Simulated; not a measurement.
# Sr3Fe2O5: the g tensor from first principles

What g values does Sr3Fe2O5 have, along which axes, and how far do they hang on the level of theory?

Calculated with an electronic-structure code; DFT, PBE+U, plane-wave PAW, PAW set soft_2, collinear spin, scalar-relativistic.

In doubt: on Fe and Co compounds r2SCAN can change the orbital order between nearby geometries, unless the shell is half filled (in some of the runs), which bears on forces and vibrations.

**1. Starting point**

The structure is monoclinic, space group C2/m (No. 12). The conventional cell has a = 20.981 Å, b = 3.549 Å, c = 3.924 Å, α = 90.00°, β = 100.77°, γ = 90.00°. Nearest to Sr lie 8 O at 2.64 to 2.65 Å. Nearest to Sr lie 7 O at 2.52 to 2.65 Å. Fe has 4 O at 1.96 to 1.98 Å nearest. Nearest to O lie 2 Fe at 1.98 Å and 4 Sr at 2.65 Å. Nearest to O lie 2 Fe at 1.96 Å and 4 Sr at 2.59 to 2.64 Å. O has 1 Fe at 1.96 Å and 5 Sr at 2.52 to 2.65 Å nearest. Farther neighbours and most contacts between anions are not listed.

The structure is a relaxed one from the Materials Project, so its cell can be off by a few per cent.

The 2 Fe moments of the cell that is run start parallel. In a paramagnet exchange averages the ions' tensors into one line, which the cell's tensor stands for; it tells nothing where the spins pair up instead.

**2. Spin density and spin-orbit coupling**

One collinear run gives the spin density, also at the nuclei; a second pass then couples the two spin channels by spin-orbit coupling for several directions of the moment, which gives orbital moments and direction energies. U = 4 eV on Fe is meant to offset the tendency of semilocal functionals to spread the spin.

File input.yaml:

```yaml
crystal:
  lattice:
    - [10.4906422937, -1.7745778466, 0.0]
    - [10.4906422937, 1.7745778466, 0.0]
    - [-0.733453672, 0.0, 3.8545911238]
  atoms:
    - { symbol: Sr, position: [0.5, 0.5, 0.5] }
    - { symbol: Sr, position: [0.686132395, 0.686132395, 0.68623125] }
    - { symbol: Sr, position: [0.313867605, 0.313867605, 0.31376875] }
    - { symbol: Fe, position: [0.903857995, 0.903857995, 0.90317911], spin: 4.0 }
    - { symbol: Fe, position: [0.096142005, 0.096142005, 0.09682089], spin: 4.0 }
    - { symbol: O, position: [0.0, 0.0, 0.0] }
    - { symbol: O, position: [0.905066635, 0.905066635, 0.40460813] }
    - { symbol: O, position: [0.094933365, 0.094933365, 0.59539187] }
    - { symbol: O, position: [0.808553145, 0.808553145, 0.80847325] }
    - { symbol: O, position: [0.191446855, 0.191446855, 0.19152675] }
magnetization:
  spin_polarized: true
kpoints:
  mp_grid: { grid: [5, 5, 5] }
scf:
  lower_state_search: "off"
  occupations: { method: fermi_dirac, width: 0.01 }
hamiltonian:
  xc: pbe
  hubbard: [{ species: Fe, l: d, u_eff: 4 }]
output:
  efg:
    contact_densities: true
    quadrupole_moments_barn: { Sr: 0.305, O: -0.02558 }
  forces: true
  eigenstates:
    nscf_kmesh: { grid: [5, 5, 5] }
    top_band: c71
    magnetocrystalline_anisotropy:
      directions:
# [... lines on directions and stored grids left out ...]
```

On the command line:

```sh
$ dft run input.yaml --threads 2 --pin off --max-ram 5120MiB --backend cpu --events-out ev --progress --plain --runs-dir out
```

Numbers of over 12 decimals in the logs are rounded to 6 here.

Output:

```text
basis.fft_grid_basis auto: the FFT boxes are laid along the combinations [[1, -1, 0], [0, 1, 0], [0, 0, 1]] of the cell's own vectors, 3.549, 10.640 and 3.924 Å long. The dense box has 24×72×27 points. Along the cell's own vectors, as sized, it would have 72×72×27, 3.00 times as many. Of the 4 symmetry operations that the crystal satisfies within crystal.symmetry.tolerance (time reversal apart; of a slab, those that  [...]
[...]
Sr: output.efg is read without spin–orbit coupling, which moves field gradients at and beside such atoms by some per cent and up to a factor of two; PAW files take it under magnetization.noncollinear and magnetization.spin_orbit
Engine: dft, x86_64-unknown-linux-gnu
Pseudopotentials: kind: paw
Pseudopotential: Sr, paw, valence charge 10, recommended cutoff 420 eV (normal), Sr.paw
Pseudopotential: Fe, paw, valence charge 16, recommended cutoff 420 eV (normal), Fe.paw
Pseudopotential: O, paw, valence charge 6, recommended cutoff 420 eV (normal), O.paw
Functional definition: PBE
  parameter kappa = 0.804
  parameter beta = 0.066725
  exchange = pbe_x(kappa = kappa, mu = beta*pi^2/3)
  correlation = pbe_c(beta = beta)
Crystal: 10 atoms, lattice volume = 143.518 Å³
Basis set: ecut = 420 eV, 2789 PW (Γ), FFT grids on a1−a2, a2, a3, exchange–correlation on 48×144×54 points (8 copies of the dense FFT grid, shifted against one another)
Bands: 60, of which v1, the nominal top of the filled ones, is band 46 counted from 1 (45 counted from 0)
Symmetry: 4 space group operations
Space group: C2/m (ITA 12), of the structure as read, at distance tolerance 5.2e-5 Å
Magnetic group: BNS 12.58 (UNI 65), of the structure as read, at distance tolerance 5.2e-5 Å
k-points: 39 of 125
Non-local potential: Sr, projectors of the file, l = 0: 3, l = 1: 2, l = 2: 2
Non-local potential: Fe, projectors of the file, l = 0: 3, l = 1: 2, l = 2: 3, l = 3: 1
Non-local potential: O, projectors of the file, l = 0: 2, l = 1: 2, l = 2: 1
PAW form: soft (Blöchl's): semilocal exchange-correlation on the pseudo side does not see the compensation charge
PAW one-centre angular grid: Sr, 110 points (default); XC on 64 Gauss nodes
PAW one-centre angular grid: Fe, 590 points (default); XC on 64 Gauss nodes
PAW one-centre angular grid: O, 110 points (default); XC on 64 Gauss nodes
Initial density: superposition of atomic densities (chi_scale 0.1, normalization cell, long waves kept (reshape's long-wave potential 0.43 eV rms))
Starting moments: Σ|m| = 8 μB on 2 of 10 sites
Initial wavefunctions: pseudopotential atomic-orbital guess
Functional: x = pbe(κ = 0.804, μ = 0.219515), c = pbe(β = 0.066725)
SCF iter   1: F=—  HF=-22436.316525 eV  |F-HF|=—  |Δ(HF+E_count)|=         —  Δρ=4.70e-2 (↑3.95e-2 ↓4.70e-2)  dr2=1.06e1  dr2_m=2.65e-1  M=7.216 μB ∫|m|=7.879 μB  β_m=0.30  ethr=3.10e-3  ⟨swp⟩=9.8  Hψ=23008  notcnv=0  defer=6
preconditioner: auto → Kerker (q_TF=auto, 2.533 Å⁻¹)  [metal: Δε(μ)=0.019 eV  Ē_g=12.929 eV  σ=0.010 eV  W_gap=0.38  n_scr=44 (ndim 8)  ℏωp=25.9 eV  f_vac=0.000  D(μ)=1.75/eV (n_scr^D=4)]
spin=Collinear: Kerker preconditioning applied to the charge; magnetization (m = ρ↑ − ρ↓) channel mixes plain (no charge-response kernel on spin).
SCF iter   2: F=—  HF=-22435.360118 eV  |F-HF|=—  |Δ(HF+E_count)|=   9.56e-1  Δρ=3.18e-2 (↑2.00e-2 ↓3.18e-2)  dr2=4.32e0  dr2_m=4.40e-1  M=8.000 μB ∫|m|=8.640 μB  β_m=0.30  ethr=3.10e-3  ⟨swp⟩=2.8  Hψ=7783  notcnv=0  defer=489
preconditioner: auto → Resta (q_TF=auto, 2.533 Å⁻¹)  ε∞=4.9  [insulator: Δε(μ)=0.073 eV  Ē_g=13.161 eV  σ=0.010 eV  W_gap=0.91  n_scr=44 (ndim 8)  ℏωp=25.9 eV  f_vac=0.000  D(μ)=0.80/eV (n_scr^D=2)  ε∞_Penn≈4.9]
spin=Collinear: Resta preconditioning applied to the charge; magnetization (m = ρ↑ − ρ↓) channel mixes plain (no charge-response kernel on spin).
SCF iter   3: F=—  HF=-22435.110505 eV  |F-HF|=—  |Δ(HF+E_count)|=   2.50e-1  Δρ=2.13e-2 (↑1.59e-2 ↓2.13e-2)  dr2=1.62e0  dr2_m=1.96e-1  M=7.817 μB ∫|m|=8.407 μB  β_m=0.30  ethr=3.10e-3  ⟨swp⟩=2.8  Hψ=5904  notcnv=0  defer=451
Mixer restart at iter 3: flushing history
spin-set hold released at iteration 3 (the charge has settled, or the pull on large starting moments outlasts its swing): the magnetisation degrees of freedom join the quasi-Newton model from the next iteration; the mixer history was flushed
SCF iter   4: F=—  HF=-22435.271498 eV  |F-HF|=—  |Δ(HF+E_count)|=   1.61e-1  Δρ=1.97e-2 (↑1.12e-2 ↓1.97e-2)  dr2=8.97e-1  dr2_m=1.48e-1  M=7.844 μB ∫|m|=8.369 μB  β_m=0.52  ethr=1.76e-3  ⟨swp⟩=2.3  Hψ=5313  notcnv=0  defer=437
SCF iter   5: F=—  HF=-22436.045633 eV  |F-HF|=—  |Δ(HF+E_count)|=   7.74e-1  Δρ=1.09e-2 (↑4.39e-3 ↓1.09e-2)  dr2=2.34e-1  dr2_m=2.77e-2  M=8.000 μB ∫|m|=8.243 μB  β_m=0.63  ethr=9.75e-4  ⟨swp⟩=3.5  Hψ=9462  notcnv=0  defer=447
SCF iter   6: F=—  HF=-22436.073865 eV  |F-HF|=—  |Δ(HF+E_count)|=   2.82e-2  Δρ=6.58e-3 (↑6.58e-3 ↓4.18e-3)  dr2=8.85e-2  dr2_m=8.57e-3  M=8.000 μB ∫|m|=8.183 μB  β_m=0.56  ethr=2.54e-4  ⟨swp⟩=3.3  Hψ=9787  notcnv=0  defer=463
SCF iter   7: F=—  HF=-22436.069599 eV  |F-HF|=—  |Δ(HF+E_count)|=   4.27e-3  Δρ=2.21e-3 (↑1.52e-3 ↓2.21e-3)  dr2=1.12e-2  dr2_m=2.78e-3  M=8.000 μB ∫|m|=8.178 μB  β_m=0.78  ethr=9.62e-5  ⟨swp⟩=3.1  Hψ=9291  notcnv=0  defer=440
SCF iter   8: F=—  HF=-22436.075468 eV  |F-HF|=—  |Δ(HF+E_count)|=   5.87e-3  Δρ=1.11e-3 (↑1.11e-3 ↓8.77e-4)  dr2=3.65e-3  dr2_m=1.97e-4  M=8.000 μB ∫|m|=8.164 μB  β_m=0.66  ethr=1.22e-5  ⟨swp⟩=3.2  Hψ=7245  notcnv=0  defer=440
SCF iter   9: F=—  HF=-22436.075167 eV  |F-HF|=—  |Δ(HF+E_count)|=   3.02e-4  Δρ=2.05e-4 (↑1.63e-4 ↓2.05e-4)  dr2=2.19e-4  dr2_m=7.02e-6  M=8.000 μB ∫|m|=8.158 μB  β_m=0.77  ethr=3.96e-6  ⟨swp⟩=2.9  Hψ=8013  notcnv=0  defer=440
SCF iter  10: F=—  HF=-22436.075293 eV  |F-HF|=—  |Δ(HF+E_count)|=   1.27e-4  Δρ=1.19e-4 (↑1.14e-4 ↓1.19e-4)  dr2=6.36e-5  dr2_m=1.14e-6  M=8.000 μB ∫|m|=8.156 μB  β_m=0.73  ethr=2.38e-7  ⟨swp⟩=2.1  Hψ=7282  notcnv=0  defer=440
SCF iter  11: F=—  HF=-22436.075295 eV  |F-HF|=—  |Δ(HF+E_count)|=   1.27e-6  Δρ=4.17e-5 (↑4.17e-5 ↓4.01e-5)  dr2=5.74e-6  dr2_m=5.37e-7  M=8.000 μB ∫|m|=8.155 μB  β_m=0.76  ethr=6.91e-8  ⟨swp⟩=2.0  Hψ=7094  notcnv=0  defer=440
SCF iter  12: F=—  HF=-22436.075298 eV  |F-HF|=—  |Δ(HF+E_count)|=   3.05e-6  Δρ=1.31e-5 (↑1.06e-5 ↓1.31e-5)  dr2=2.75e-7  dr2_m=8.81e-8  M=8.000 μB ∫|m|=8.156 μB  β_m=0.88  ethr=6.24e-9  ⟨swp⟩=2.1  Hψ=6420  notcnv=0  defer=440
iter 13 met the thresholds in force, and the SCF goes on: an eigenvalue changes by 0.90 meV, over its tolerance of 0.50 meV (output.eigenvalues, Limitations)
SCF iter  13: F=-22436.075298 eV  HF=-22436.075298 eV  |F-HF|=3.14e-8  |Δ(HF+E_count)|=   4.36e-7  Δρ=5.14e-6 (↑2.57e-6 ↓5.14e-6)  dr2=6.00e-8  dr2_m=4.97e-9  M=8.000 μB ∫|m|=8.156 μB  β_m=0.94  ethr=1.09e-10  ⟨swp⟩=19.3  Hψ=38777  notcnv=0
SCF iter  14: F=-22436.075298 eV  HF=-22436.075298 eV  |F-HF|=4.69e-8  |Δ(HF+E_count)|=   2.41e-8  Δρ=3.64e-6 (↑3.39e-6 ↓3.64e-6)  dr2=5.42e-8  dr2_m=9.52e-10  M=8.000 μB ∫|m|=8.156 μB  ethr=6.52e-11  ⟨swp⟩=7.0  Hψ=29037  notcnv=0
SCF 1 converged in 14 iterations: F = -22436.075298 eV  dr2 = 5.42e-8
  greatest PAW one-centre occupation: 1.004 electrons in one spin orbital (limit 2), on the Fe atom at site 4 (counted from 0), in its partial waves of l = 1
NSCF: frozen V_eff on 39 k-points
Magnetocrystalline anisotropy: 0 of 39 k-points coupled
Magnetocrystalline anisotropy: 39 of 39 k-points coupled
SCF converged after 14 iterations
an eigenvalue changed by more than its tolerance at an iteration that met the thresholds in force, so the SCF went on 1 time: the last check found none over its tolerance
Magnetization: 8.0000 μB (50.0000 up, 42.0000 down)
Absolute magnetization: 8.1557 μB (∫|ρ↑−ρ↓|, with the PAW one-centre terms)
Spin contamination: 0.0478 ħ² per cell (⟨S²⟩ above its minimum at these occupations)
Per-site moments (μB) at R_I (Å): [(-0.00131286, 1.089646), (0.0031019, 1.040849), (0.0031019, 1.040849), (3.297042, 0.808981), (3.297042, 0.808981), (0.133279, 0.817422), (0.134979, 0.808981), (0.134979, 0.808981), (0.081519, 0.810304), (0.081519, 0.810304)]
Free energy (F): -22436.075298 eV
Harris-Foulkes:  -22436.075298 eV  (|F-HF|=4.69e-8)
Internal energy: -22436.075298 eV  (E = F + TS)
E sigma→0 (E₀):  -22436.075298 eV
Entropy (-TS):   -0.000000 eV (-0.000 meV/atom)
Fermi energy:    11.636142 eV
[...]
--- Forces (eV/Å), atoms counted from 1 ---
  atom   1  Sr     0.00000000     0.00000000     0.00000000
  atom   2  Sr     0.27532313     0.00000000     0.05586998
  atom   3  Sr    -0.27532313     0.00000000    -0.05586998
  atom   4  Fe     0.02257083     0.00000000     0.02119673
  atom   5  Fe    -0.02257083     0.00000000    -0.02119673
  atom   6  O      0.00000000     0.00000000     0.00000000
  atom   7  O     -0.03196049     0.00000000    -0.00563916
  atom   8  O      0.03196049     0.00000000     0.00563916
  atom   9  O     -0.78283221     0.00000000    -0.15165336
  atom  10  O      0.78283221     0.00000000     0.15165336
  max |Σ_I F_I| component: 0.00e0 eV/Å
--- PAW observables at the nuclei: V_zz in 10²¹ V/m², potentials from the cell's mean, atoms counted from 1 ---
[...]
atom   4  Fe V_zz =    +3.746324   η = 0.2863   by run symmetry: allowed
            electrostatic potential = -3205.437431 V   contact ρ = 100569.815941 e/Å³   contact ρ_s (e/Å³): all electrons -3.087601, valence +5.531274
  atom   5  Fe V_zz =    +3.746324   η = 0.2863   by run symmetry: allowed
            electrostatic potential = -3205.437431 V   contact ρ = 100569.815941 e/Å³   contact ρ_s (e/Å³): all electrons -3.087601, valence +5.531274
  atom   6  O  V_zz =    -5.301396   η = 0.4509   by run symmetry: allowed   C_q = +3.2790 MHz
            electrostatic potential = -626.294214 V   contact ρ = 2156.885993 e/Å³   contact ρ_s (e/Å³): all electrons +1.149279, valence +1.334261
  atom   7  O  V_zz =    -5.102700   η = 0.5347   by run symmetry: allowed   C_q = +3.1561 MHz
            electrostatic potential = -626.139920 V   contact ρ = 2156.787187 e/Å³   contact ρ_s (e/Å³): all electrons +1.223883, valence +1.410180
  atom   8  O  V_zz =    -5.102700   η = 0.5347   by run symmetry: allowed   C_q = +3.1561 MHz
            electrostatic potential = -626.139920 V   contact ρ = 2156.787187 e/Å³   contact ρ_s (e/Å³): all electrons +1.223883, valence +1.410180
[...]
atom  10  O  V_zz =    -2.256764   η = 0.5686   by run symmetry: allowed   C_q = +1.3959 MHz
            electrostatic potential = -626.405461 V   contact ρ = 2157.223540 e/Å³   contact ρ_s (e/Å³): all electrons +0.514302, valence +0.634708
--- Band table (eV; the first three rows and the last of 78) ---
[...]
Occupation matrices written to <dir>
```

Wall time 2.1 min (2 threads of Intel Xeon Platinum 8375C at 2.90GHz (Ice Lake), shared host); peak memory 1.3 GiB; 4.1 min of CPU time.

The cell carries 8.00 μB, S = 2 on each ion. Fe (atom 5) has 4 O at 1.96 to 1.98 Å round it and 3.30 μB in its sphere.

The spin-orbit pass, by direction of the magnetisation (its table summed over the atoms):

| direction | energy (meV) | orbital moment (μB) | on atom 5 (μB) |
| --- | --- | --- | --- |
| [1 0 0] | 0.0000 | 0.2007 | 0.0983 |
| [0 1 0] | 6.9365 | 0.0167 | 0.0064 |
| [0 0 1] | 0.0216 | 0.1921 | 0.0938 |
| [1 1 0] | 3.4359 | 0.1086 | 0.0523 |
| [1 0 1] | 0.0134 | 0.1978 | 0.0968 |
| [0 1 1] | 3.4444 | 0.1043 | 0.0501 |
| [1 1 1] | 2.2902 | 0.1374 | 0.0667 |

With g(n) = 2.0023 + L(n)/S, L and S summed over the cell's ions (S = 4), fitted to a symmetric tensor and averaged over the point group, the principal values are:

| g | axis x | axis y | axis z |
| --- | --- | --- | --- |
| 2.0065 | 0.00 | 1.00 | 0.00 |
| 2.0503 | -0.16 | 0.00 | 0.99 |
| 2.0525 | 0.99 | 0.00 | 0.16 |

The direction energies per ion, fitted to a tensor and divided by S(S − 1/2), give D = +9.31 cm⁻¹ (+279 GHz), E = +535 MHz.

Contact couplings, A_iso = (4μ₀/3h) μB g_N μN ρ_s(0)/2S, with the ion's S:

| atom | nucleus | atoms with this value | A_iso (MHz) |
| --- | --- | --- | --- |
| 7 | ¹⁷O | 2 | -27.5 |
| 6 | ¹⁷O | 1 | -25.8 |
| 4 | ⁵⁷Fe | 2 | -16.5 |
| 9 | ¹⁷O | 2 | -11.5 |
| 1 | ⁸⁷Sr | 1 | 1.6 |
| 2 | ⁸⁷Sr | 2 | -0.4 |

The ion's own value rests on core polarisation and comes out too small in this program at this level.

**3. Cost against result**

No level is known beforehand to be right for these quantities, so U and numerical settings are varied. Left out: PBE and r2SCAN, where the moment isn't a whole number.

Times are on 2 threads of Intel Xeon Platinum 8375C at 2.90GHz (Ice Lake), shared host.

| run | mesh | time | moment (μB) | g₁ | g₂ | g₃ | D (MHz) | A_iso ⁵⁷Fe (MHz) | A_iso ¹⁷O (MHz) |
| --- | --- | --- | --- | --- | --- | --- | --- | --- | --- |
| PBE+U Fe 4 eV | 5×5×5 | 2.1 min | 4.00 | 2.0065 | 2.0503 | 2.0525 | 2.8e5 | -16.5 | -27.5 |
| PBE+U Fe 5.5 eV | 5×5×5 | 2.1 min | 4.00 | 2.0060 | 2.0514 | 2.0531 | 2.5e5 | -16.3 | -26.1 |
| PBE+U Fe 4 eV, cutoff 750 eV | 5×5×5 | 3.2 min | 4.00 | 2.0064 | 2.0501 | 2.0523 | 2.8e5 | -16.6 | -27.5 |

**4. Results**

| Property | Result |
| --- | --- |
| spin | S = 2 on Fe, 4 O at 1.96 to 1.98 Å |
| g | 2.0065, 2.0503, 2.0525 |
| D | +9.31 cm⁻¹ (+279 GHz) |
| E | +535 MHz |
| A_iso on O, atom 7 | -27.5 MHz (¹⁷O) |
| A_iso on O, atom 6 | -25.8 MHz (¹⁷O) |
| A_iso on Fe, atom 4 | -16.5 MHz (⁵⁷Fe) |
| A_iso on O, atom 9 | -11.5 MHz (¹⁷O) |

In words: As a paramagnet of local spins, Sr3Fe2O5 has S = 2 on each ion and g = 2.0065, 2.0503, 2.0525, with D = +9.31 cm⁻¹ (+279 GHz) (PBE+U Fe 4 eV); the run puts the contact coupling on Fe at -17 MHz. The shift is positive: in a shell more than half full the orbital moment adds to the spin. D > 0: the spin prefers the plane across the main axis. The mean g shift is +0.034 at U = 4 eV and +0.035 at U = 5.5 eV. The run with cutoff 750 eV moves g by 0.0002. Over the levels the principal g values move by up to 0.0011. Over the levels whose D holds up it spans +8.33 cm⁻¹ (+250 GHz) to +9.31 cm⁻¹ (+279 GHz). Forces of up to 0.8 eV/Å remain on the given positions, so the site's shape, and with it g and the couplings, may be off. Orbital moments are counted in the atomic spheres alone. The contact coupling of a d ion comes from core polarisation, which the runs underestimate, at times by more than half, by the functional and perhaps by the program's treatment of the core; the orbital part of the hyperfine coupling isn't included. The parallel pattern is a device, not a claim about the crystal's order. In it the couplings also hold the fields sent by neighbouring ions, which cancel in part in other patterns, so they aren't those of a dilute ion. In a concentrated magnet the direction energies also hold anisotropic exchange.

[Logs are printed without paths, hosts, clocks, repeated set-up lines and the standing remarks that a program may print on its own settings, such as how far it seeks lower states.]

[Hosts, paths, dates, database ids (printed as entryN), source tags and the programs' standing remarks are cut or masked in the printed files.]

[A later check with an all-electron program, on Mn²⁺ in one crystal, gave about the same coupling, so for Mn the shortfall against experiment is probably not the program's treatment of the core; other ions were not checked so.]
